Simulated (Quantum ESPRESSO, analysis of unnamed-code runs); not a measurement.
Entries from a set of simulations; values are calculated unless marked as measured.

**Vibrations at C_P in GaP (F-43m) from displaced atoms (Quantum ESPRESSO)**

The cell holds 54 atoms: 27 Ga, 26 P and 1 C. Its edges and angles: a = 11.657 Å, b = 11.657 Å, c = 11.657 Å, α = 60.0°, β = 60.0°, γ = 60.0°. It derives from GaP. Nearest the centre at fractional (0.583, 0.583, 0.250): C26 at 0.00 Å, Ga51 at 2.06 Å, Ga33 at 2.06 Å, Ga49 at 2.06 Å, Ga45 at 2.06 Å, P32 at 3.83 Å, P28 at 3.83 Å, P10 at 3.83 Å. The cell carries charge −1.

| Property | Result |
| --- | --- |
| method | Quantum ESPRESSO plane-wave DFT, PBE, GBRV 1.5 PBE potentials; relaxation of all atoms of a defect supercell at fixed charge in a uniform background (and 2 further levels or steps) |
| program | Quantum ESPRESSO 7.5 and analysis of the unnamed code runs 0.2.0 |
| settings of one run | cutoff 612.256 eV, 332 bands, valence Ga: 19.0, P: 5.0, C: 4.0 e, potential kinds Ga: us, P: us, C: us |
| cost | 31 runs, 84 min in all on 4 MPI ranks of Arm Neoverse V1, shared host (the runs of this entry) |
| notes | The cell carries charge −1 in a uniform background. The program’s warnings: SCF correction compared to forces is large. Limits: harmonic modes at zero temperature, one cell at the zone centre, and PBE’s own bond lengths, which move frequencies by a few per cent; hydrogen in a bridge or a short hydrogen bond is strongly anharmonic, and modes on the outer displaced atoms depend on the cut. |
| atoms displaced | 5 |
| highest modes | 541 (3 modes), 245, 192 (3 modes), 189 (2 modes) cm⁻¹ |
| highest mode lies on | C26, share 0.94 |

The highest mode lies at 541 cm⁻¹, with a share of 0.94 on C26. In the relaxed cell the nearest neighbours of C26 are Ga49 at 2.06 Å, Ga33 at 2.06 Å and Ga51 at 2.06 Å.

[Hosts, paths, dates, database ids (printed as entryN), source tags and the programs' standing remarks are cut or masked in the printed files.]
